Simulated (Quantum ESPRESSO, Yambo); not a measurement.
Two runs on BeTe (F-43m).

```cif
data_structure
_symmetry_space_group_name_H-M 'P 1'
_symmetry_Int_Tables_number 1
_cell_length_a 4.0043
_cell_length_b 4.0043
_cell_length_c 4.0043
_cell_angle_alpha 60.000
_cell_angle_beta 60.000
_cell_angle_gamma 60.000
_cell_volume 45.40
loop_
_atom_site_label
_atom_site_type_symbol
_atom_site_fract_x
_atom_site_fract_y
_atom_site_fract_z
_atom_site_occupancy
Be1 Be 0.00000 0.00000 0.00000 1
Te2 Te 0.75000 0.75000 0.75000 1
```

The cell and positions are those that the Materials Project relaxed with its own functionals (PBE, PBE+U or r2SCAN), kept fixed. Spin-orbit coupling is left out unless a run names it.

The first (Yambo, G0W0 on PBE, norm-conserving files, 4×4×4 mesh, 232 bands, screening to 231.3 eV, Godby-Needs plasmon pole) moved the gap on the mesh from 2.03 eV to 2.90 eV.

Q: What gap does the second give (Yambo, one-shot Hartree-Fock on PBE, norm-conserving files, 4×4×4 mesh, 232 bands, static)?

7.61 eV, that is +4.72 eV from the first. Without screening, exchange opens the gap far too much.

The 4×4×4 mesh is coarse for this cell, which bears on the long-range parts of exchange and screening.

The many-body steps are scalar-relativistic: spin-orbit coupling is not in them.

Measured cost of this study's runs, whether or not they are used above (BeTe, 2 atoms, cutoff 88 Ry), all on 4 MPI ranks of Arm Neoverse V1, shared host:

| program | run | level | k-mesh | bands | screening cutoff | frequencies | wall time |
| --- | --- | --- | --- | --- | --- | --- | --- |
| Quantum ESPRESSO's pw.x | SCF | PBE | 6×6×6 | – | – | – | 6.9 s |
| Quantum ESPRESSO's pw.x | states at fixed density | PBE | 4×4×4 | 549 | – | – | 1.7 min |

Each time is that of one step. Some steps read the files of earlier runs, which need not all be listed here.

[Paths, hosts, dates, memory and timing lines, banners, echoed tables and standing remarks are left out of the program output.]

[Logs are printed without paths, hosts, clocks, repeated set-up lines and the standing remarks that a program may print on its own settings, such as how far it seeks lower states.]

[Runs of the session that timed out or met a known fault of the program may be left out.]

[Hosts, paths, dates, database ids (printed as entryN), source tags and the programs' standing remarks are cut or masked in the printed files.]

[This study's Quantum ESPRESSO runs used version 7.5.]
